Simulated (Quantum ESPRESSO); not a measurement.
# Band extrema and thermoelectric coefficients of BaTe

Wanted: the gap, valleys, effective masses and constant-relaxation-time transport of BaTe.

Program: Quantum ESPRESSO 7.5. Level of theory: DFT LDA, scalar-relativistic, plane waves, GBRV ultrasoft pseudopotentials. Results are calculated unless marked as measured.

## Step 1: Starting point

The structure is cubic, space group Pm-3m (No. 221). The conventional cell has a = 4.262 Å, b = 4.262 Å, c = 4.262 Å, α = 90.00°, β = 90.00°, γ = 90.00°. Nearest to Ba lie 8 Te at 3.69 Å. Nearest to Te lie 8 Ba at 3.69 Å. Farther neighbours and most contacts between anions are not listed.

## Step 2: A first look on a coarse mesh

A coarse mesh with broad smearing shows cheaply whether there is a gap and how far the cell is from rest. The later settings follow from it.

probe.in

```
 &control
    calculation='scf',
    prefix='x',
    outdir='./tmp',
    pseudo_dir='./pseudo',
    tprnfor=.true.,
    tstress=.true.,
    verbosity='high',
 /
 &system
    ibrav=0,
    nat=2,
    ntyp=2,
    ecutwfc=40.0,
    ecutrho=240.0,
    occupations='smearing',
    smearing='gaussian',
    degauss=0.01,
 /
 &electrons
    conv_thr=1.0d-07,
    mixing_beta=0.7,
    electron_maxstep=100,
 /
ATOMIC_SPECIES
 Ba    137.3270  Ba.upf
 Te    127.6000  Te.upf
CELL_PARAMETERS angstrom
     4.262466000    0.000000000    0.000000000
     0.000000000    4.262466000    0.000000000
     0.000000000    0.000000000    4.262466000
ATOMIC_POSITIONS crystal
 Ba     0.000000000   0.000000000   0.000000000
 Te     0.500000000   0.500000000   0.500000000
K_POINTS automatic
 4 4 4 0 0 0
```

The run is started by

```console
OMP_NUM_THREADS=1 mpirun -n 4 pw.x -nk 4 -in probe.in > probe.out
```

Log:

```text
Program PWSCF v.7.5

     This program is part of the open-source Quantum ESPRESSO suite
     for quantum simulation of materials; please cite
         "P. Giannozzi et al., J. Phys.:Condens. Matter 21 395502 (2009);
         "P. Giannozzi et al., J. Phys.:Condens. Matter 29 465901 (2017);
         "P. Giannozzi et al., J. Chem. Phys. 152 154105 (2020);
     in publications or presentations arising from this work. More details at

     Message from routine setup:
     using ibrav=0 with symmetry is DISCOURAGED, use correct ibrav instead

     G-vector sticks info
     --------------------
     sticks:   dense  smooth     PW     G-vecs:    dense   smooth      PW
     Sum        1237     829    249                32795    17845    2969

     Using Slab Decomposition

     bravais-lattice index     =            0
     lattice parameter (alat)  =       8.0549  a.u.
     unit-cell volume          =     522.6120 (a.u.)^3
     number of atoms/cell      =            2
     number of atomic types    =            2
     number of electrons       =        16.00
     number of Kohn-Sham states=           12
     kinetic-energy cutoff     =      40.0000  Ry
     charge density cutoff     =     240.0000  Ry
     scf convergence threshold =      1.0E-07
     mixing beta               =       0.7000
     number of iterations used =            8  plain     mixing
     Exchange-correlation= SLA  PZ   NOGX NOGC
                           (   1   1   0   0   0   0   0)

     celldm(1)=   8.054893  celldm(2)=   0.000000  celldm(3)=   0.000000
     celldm(4)=   0.000000  celldm(5)=   0.000000  celldm(6)=   0.000000

     crystal axes: (cart. coord. in units of alat)
               a(1) = (   1.000000   0.000000   0.000000 )
               a(2) = (   0.000000   1.000000   0.000000 )
               a(3) = (   0.000000   0.000000   1.000000 )

     reciprocal axes: (cart. coord. in units 2 pi/alat)
               b(1) = (  1.000000  0.000000  0.000000 )
               b(2) = (  0.000000  1.000000  0.000000 )
               b(3) = (  0.000000  0.000000  1.000000 )

     PseudoPot. # 1 for Ba read from file:
     ./pseudo/Ba.upf
     Pseudo is Ultrasoft + core correction, Zval = 10.0
     Using radial grid of  907 points,  7 beta functions with:
                l(1) =   0
                l(2) =   0
                l(3) =   1
                l(4) =   1
                l(5) =   2
                l(6) =   2
                l(7) =   3
     Q(r) pseudized with  6 coefficients,  rinner =    1.700   1.700   1.700
                                                       1.700   1.700   1.700
                                                       1.700

     PseudoPot. # 2 for Te read from file:
     ./pseudo/Te.upf
     Pseudo is Ultrasoft + core correction, Zval =  6.0
     Using radial grid of  891 points,  5 beta functions with:
                l(1) =   0
                l(2) =   0
                l(3) =   1
                l(4) =   1
                l(5) =   2
     Q(r) pseudized with  6 coefficients,  rinner =    1.800   1.800   1.800
                                                       1.800   1.800

     atomic species   valence    mass     pseudopotential
     Ba               10.00   137.32700     Ba( 1.00)
     Te                6.00   127.60000     Te( 1.00)

     48 Sym. Ops., with inversion, found

                                    s                        frac. trans.

      isym =  1     identity

 cryst.   s( 1) = (     1          0          0      )
                  (     0          1          0      )
                  (     0          0          1      )

 cart.    s( 1) = (  1.0000000  0.0000000  0.0000000 )
                  (  0.0000000  1.0000000  0.0000000 )
                  (  0.0000000  0.0000000  1.0000000 )

      isym =  2     180 deg rotation - cart. axis [0,0,1]

 cryst.   s( 2) = (    -1          0          0      )
                  (     0         -1          0      )
                  (     0          0          1      )

 cart.    s( 2) = ( -1.0000000  0.0000000  0.0000000 )
                  (  0.0000000 -1.0000000  0.0000000 )
                  (  0.0000000  0.0000000  1.0000000 )

      isym =  3     180 deg rotation - cart. axis [0,1,0]

 cryst.   s( 3) = (    -1          0          0      )
                  (     0          1          0      )
                  (     0          0         -1      )

 cart.    s( 3) = ( -1.0000000  0.0000000  0.0000000 )
                  (  0.0000000  1.0000000  0.0000000 )
                  (  0.0000000  0.0000000 -1.0000000 )

      isym =  4     180 deg rotation - cart. axis [1,0,0]

 cryst.   s( 4) = (     1          0          0      )
                  (     0         -1          0      )
                  (     0          0         -1      )

 cart.    s( 4) = (  1.0000000  0.0000000  0.0000000 )
                  (  0.0000000 -1.0000000  0.0000000 )
                  (  0.0000000  0.0000000 -1.0000000 )

      isym =  5     180 deg rotation - cart. axis [1,1,0]

 cryst.   s( 5) = (     0          1          0      )
[...]
cart.    s( 5) = (  0.0000000  1.0000000  0.0000000 )
[...]
isym =  6     180 deg rotation - cart. axis [1,-1,0]

 cryst.   s( 6) = (     0         -1          0      )
[...]
cart.    s( 6) = (  0.0000000 -1.0000000  0.0000000 )
[...]
isym =  7      90 deg rotation - cart. axis [0,0,-1]

 cryst.   s( 7) = (     0         -1          0      )
[...]
cart.    s( 7) = (  0.0000000  1.0000000  0.0000000 )
[...]
isym =  8      90 deg rotation - cart. axis [0,0,1]

 cryst.   s( 8) = (     0          1          0      )
[...]
cart.    s( 8) = (  0.0000000 -1.0000000  0.0000000 )
[...]
isym =  9     180 deg rotation - cart. axis [1,0,1]

 cryst.   s( 9) = (     0          0          1      )
[...]
cart.    s( 9) = (  0.0000000  0.0000000  1.0000000 )
[...]
isym = 10     180 deg rotation - cart. axis [-1,0,1]

 cryst.   s(10) = (     0          0         -1      )
[...]
cart.    s(10) = (  0.0000000  0.0000000 -1.0000000 )
[...]
isym = 11      90 deg rotation - cart. axis [0,1,0]

 cryst.   s(11) = (     0          0         -1      )
[...]
cart.    s(11) = (  0.0000000  0.0000000  1.0000000 )
[...]
isym = 12      90 deg rotation - cart. axis [0,-1,0]

 cryst.   s(12) = (     0          0          1      )
[...]
End of self-consistent calculation

          k = 0.0000 0.0000 0.0000 (  2205 PWs)   bands (ev):

   -21.0947  -6.0679  -6.0679  -6.0679  -3.4337   6.6191   6.6191   6.6191
     7.6796   7.6796   9.1239  11.5248

     occupation numbers
     1.0000   1.0000   1.0000   1.0000   1.0000   1.0000   1.0000   1.0000
     0.0001   0.0001   0.0000   0.0000

          k = 0.0000 0.0000 0.2500 (  2252 PWs)   bands (ev):

   -21.0816  -6.3771  -6.0428  -6.0428  -3.0571   4.6980   6.3810   6.3810
     8.0154   9.2118  10.9661  11.7276

     occupation numbers
     1.0000   1.0000   1.0000   1.0000   1.0000   1.0000   1.0000   1.0000
     0.0000   0.0000   0.0000   0.0000

          k = 0.0000 0.0000-0.5000 (  2240 PWs)   bands (ev):

   -21.0683  -6.6388  -6.0174  -6.0174  -2.6864   3.5984   6.1490   6.1490
     8.5061  11.2443  11.7289  11.8580

     occupation numbers
     1.0000   1.0000   1.0000   1.0000   1.0000   1.0000   1.0000   1.0000
     0.0000   0.0000   0.0000   0.0000

          k = 0.0000 0.2500 0.2500 (  2241 PWs)   bands (ev):

   -21.0687  -6.3549  -6.2529  -6.0205  -2.9104   4.7046   5.4569   6.4472
     8.6892   9.9102  10.1190  10.5206

     occupation numbers
     1.0000   1.0000   1.0000   1.0000   1.0000   1.0000   1.0000   1.0000
     0.0000   0.0000   0.0000   0.0000

          k = 0.0000 0.2500-0.5000 (  2210 PWs)   bands (ev):

   -21.0559  -6.5379  -6.2301  -5.9979  -2.7806   4.1951   5.4513   6.4862
     8.6275  10.2163  10.5686  11.0246

     occupation numbers
     1.0000   1.0000   1.0000   1.0000   1.0000   1.0000   1.0000   1.0000
     0.0000   0.0000   0.0000   0.0000

          k = 0.0000-0.5000-0.5000 (  2216 PWs)   bands (ev):

   -21.0433  -6.4290  -6.4290  -5.9783  -2.8883   4.9764   4.9764   6.9703
     7.8409   9.4354   9.8647   9.8647

     occupation numbers
     1.0000   1.0000   1.0000   1.0000   1.0000   1.0000   1.0000   0.9999
     0.0000   0.0000   0.0000   0.0000

          k = 0.2500 0.2500 0.2500 (  2238 PWs)   bands (ev):

   -21.0563  -6.3159  -6.2201  -6.2201  -2.8256   5.1799   5.1799   5.2188
     9.5935   9.5935  10.3583  11.6511

     occupation numbers
     1.0000   1.0000   1.0000   1.0000   1.0000   1.0000   1.0000   1.0000
     0.0000   0.0000   0.0000   0.0000

          k = 0.2500 0.2500-0.5000 (  2232 PWs)   bands (ev):

   -21.0437  -6.4651  -6.2120  -6.1868  -2.7471   4.3946   4.9103   5.7899
     9.3864   9.5412   9.9986  12.4531

     occupation numbers
     1.0000   1.0000   1.0000   1.0000   1.0000   1.0000   1.0000   1.0000
     0.0000   0.0000   0.0000   0.0000

          k = 0.2500-0.5000-0.5000 (  2268 PWs)   bands (ev):

   -21.0315  -6.3889  -6.3889  -6.1683  -2.7169   4.5106   4.5106   5.1680
     9.1449  10.5759  10.5759  11.7088

     occupation numbers
     1.0000   1.0000   1.0000   1.0000   1.0000   1.0000   1.0000   1.0000
     0.0000   0.0000   0.0000   0.0000

          k =-0.5000-0.5000-0.5000 (  2272 PWs)   bands (ev):

   -21.0195  -6.3479  -6.3479  -6.3479  -2.5231   4.1159   4.1159   4.1159
    11.5458  11.5458  11.5458  13.2517

     occupation numbers
     1.0000   1.0000   1.0000   1.0000   1.0000   1.0000   1.0000   1.0000
     0.0000   0.0000   0.0000   0.0000

     the Fermi energy is     7.3299 ev

!    total energy              =     -97.12906059 Ry
     estimated scf accuracy    <          7.0E-09 Ry
     smearing contrib. (-TS)   =      -0.00000048 Ry
     internal energy E=F+TS    =     -97.12906011 Ry

     The total energy is F=E-TS. E is the sum of the following terms:
     one-electron contribution =      -2.56563794 Ry
     hartree contribution      =       7.47313764 Ry
     xc contribution           =     -42.18415054 Ry
     ewald contribution        =     -59.85240927 Ry

     convergence has been achieved in   8 iterations

     negative rho (up, down):  8.993E-02 0.000E+00

     Forces acting on atoms (cartesian axes, Ry/au):

     atom    1 type  1   force =     0.00000000    0.00000000    0.00000000
     atom    2 type  2   force =     0.00000000    0.00000000    0.00000000
     The non-local contrib.  to forces
     atom    1 type  1   force =     0.00000000    0.00000000    0.00000000
     atom    2 type  2   force =     0.00000000    0.00000000    0.00000000
     The ionic contribution  to forces
     atom    1 type  1   force =    -0.00000000   -0.00000000   -0.00000000
     atom    2 type  2   force =     0.00000000    0.00000000    0.00000000
     The local contribution  to forces
     atom    1 type  1   force =     0.00000000    0.00000000    0.00000000
     atom    2 type  2   force =     0.00000000    0.00000000    0.00000000
     The core correction contribution to forces
     atom    1 type  1   force =    -0.00000000    0.00000000    0.00000000
     atom    2 type  2   force =    -0.00000000    0.00000000   -0.00000000
     The Hubbard contrib.    to forces
     atom    1 type  1   force =     0.00000000    0.00000000    0.00000000
     atom    2 type  2   force =     0.00000000    0.00000000    0.00000000
     The SCF correction term to forces
     atom    1 type  1   force =     0.00000000    0.00000000   -0.00000000
     atom    2 type  2   force =     0.00000000   -0.00000000   -0.00000000

     Total force =     0.000000     Total SCF correction =     0.000000

     Computing stress (Cartesian axis) and pressure

     negative rho (up, down):  8.993E-02 0.000E+00
          total   stress  (Ry/bohr**3)                   (kbar)     P=      -30.91
  -0.00021013   0.00000000   0.00000000          -30.91        0.00        0.00
   0.00000000  -0.00021013   0.00000000            0.00      -30.91        0.00
   0.00000000   0.00000000  -0.00021013            0.00        0.00      -30.91

     kinetic stress (kbar)   3442.65      0.00      0.00
                                0.00   3442.65      0.00
                                0.00      0.00   3442.65

     local   stress (kbar)   5303.86     -0.00      0.00
                               -0.00   5303.86     -0.00
                                0.00     -0.00   5303.86

     nonloc. stress (kbar)  -2124.62      0.00      0.00
                                0.00  -2124.62      0.00
                                0.00      0.00  -2124.62

     hartree stress (kbar)    701.18      0.00     -0.00
                                0.00    701.18      0.00
                               -0.00      0.00    701.18

     exc-cor stress (kbar)   7284.17      0.00      0.00
                                0.00   7284.17      0.00
                                0.00      0.00   7284.17

     corecor stress (kbar)  -9022.39      0.00     -0.00
                                0.00  -9022.39      0.00
                               -0.00      0.00  -9022.39

     ewald   stress (kbar)  -5615.76      0.00      0.00
                                0.00  -5615.76      0.00
                                0.00      0.00  -5615.76

     hubbard stress (kbar)      0.00      0.00      0.00
                                0.00      0.00      0.00
[...]
DFT-D   stress (kbar)      0.00      0.00      0.00
[...]
XDM     stress (kbar)      0.00      0.00      0.00
[...]
dft-nl  stress (kbar)      0.00      0.00      0.00
                                0.00      0.00      0.00
                                0.00      0.00      0.00

     TS-vdW  stress (kbar)      0.00      0.00      0.00
                                0.00      0.00      0.00
                                0.00      0.00      0.00

     MDB     stress (kbar)      0.00      0.00      0.00
                                0.00      0.00      0.00
                                0.00      0.00      0.00

     3D-RISM stress (kbar)      0.00      0.00      0.00
                                0.00      0.00      0.00
                                0.00      0.00      0.00

     Writing all to output data dir ./tmp/x.save/ :
     XML data file, charge density, pseudopotentials, collected wavefunctions

   JOB DONE.
```

The job ended after 4.8 s (4 MPI ranks of Intel Xeon Platinum 8488C (Sapphire Rapids), shared host; peak memory 0.12 GiB; 18 s of CPU time).

A gap read on the k-mesh alone can miss the band edges.

Numbers from this step:

```yaml
free_energy: -1321.5082 eV
energy_per_atom: -660.7541 eV
volume_per_atom: 38.72 Å³
pressure: -3.091 GPa
gap_on_the_ground_state_mesh: 0.7093 eV
```

The cell starts stretched (-3.1 GPa), and the mesh shows a gap of 0.71 eV.

(Continued in part 2 of 5.)

[Launcher and loader lines and one remark on files are left out of these logs.]

[Logs are printed without paths, hosts, clocks, repeated set-up lines and the standing remarks that a program may print on its own settings, such as how far it seeks lower states.]

[Hosts, paths, dates, database ids (printed as entryN), source tags and the programs' standing remarks are cut or masked in the printed files.]
